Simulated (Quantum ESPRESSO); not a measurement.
Entries from a set of simulations; values are calculated unless marked as measured. Some values are withheld and marked by numbers in brackets.

**CdF2 (Fm-3m): zone-centre phonons**

The structure is cubic, space group Fm-3m (No. 225). The conventional cell has a = 5.298 Å, b = 5.298 Å, c = 5.298 Å, α = 90.00°, β = 90.00°, γ = 90.00°. Cd has 8 F at 2.29 Å nearest. F has 4 Cd at 2.29 Å nearest. Farther neighbours and most contacts between anions are not listed.

* method: DFT LDA, scalar-relativistic, plane waves, PseudoDojo norm-conserving pseudopotentials
* program: Quantum ESPRESSO 7.5
* settings of one run: cutoff 112 Ry, 8×8×8 k-mesh, fixed occupations, response threshold 1.00e-18, field response on, q point (0, 0, 0)
* notes: These are harmonic frequencies at zero temperature: anharmonic shifts and linewidths and thermal expansion are left out.
* space group after relaxation: Fm-3m
* volume per atom: 12.4 Å³
* gap on the k-mesh: 3.00 eV
* highest optical zone-centre mode (no LO-TO term): 318.8 cm⁻¹
* lowest optical zone-centre mode: 238.3 cm⁻¹
* highest mode moved by the LO-TO term: [1]
* mean high-frequency dielectric constant: 2.92
* largest Born charge in size (third of the trace): 2.45 e
* mean static dielectric constant: 7.85
* imaginary optical modes at the zone centre (no q mesh in this session): none

Fill in the bracketed values.

[1] highest mode moved by the LO-TO term (CdF2): 391.0 cm⁻¹. Along the directions run, the highest mode that the macroscopic field moves lies at 391 cm⁻¹.

Measured cost of this study's runs, whether or not they are used above (LDA, CdF2, 3 atoms), on shared hosts:

| program | run | k-mesh | cutoff | hardware | runs | wall time |
| --- | --- | --- | --- | --- | --- | --- |
| Quantum ESPRESSO's pw.x | SCF | 6×6×6 | 112 Ry | 4 MPI ranks of Intel Xeon Platinum 8488C (Sapphire Rapids) | 1 | 7.5 s |
| Quantum ESPRESSO's pw.x | cell relaxation | 8×8×8 | 134 Ry | 4 MPI ranks of Intel Xeon Platinum 8488C (Sapphire Rapids) | 1 | 1.8 min |
| Quantum ESPRESSO's pw.x | SCF | 8×8×8 | 112 Ry | 4 MPI ranks of Intel Xeon Platinum 8488C (Sapphire Rapids) | 5 | 16 to 18 s each |
| Quantum ESPRESSO's ph.x | phonons by linear response | 8×8×8 | 112 Ry | 4 MPI ranks of Intel Xeon Platinum 8488C (Sapphire Rapids) | 5 | 7.4 to 8.9 min each |
| Quantum ESPRESSO's dynmat.x | zone-centre modes, IR and Raman | 8×8×8 | 112 Ry | 1 thread of Intel Xeon Platinum 8488C (Sapphire Rapids) | 2 | 0.66 to 0.67 s each |

Each time is that of one step. Some steps read the files of earlier runs, which need not all be listed here.

[Hosts, paths, dates, database ids (printed as entryN), source tags and the programs' standing remarks are cut or masked in the printed files.]
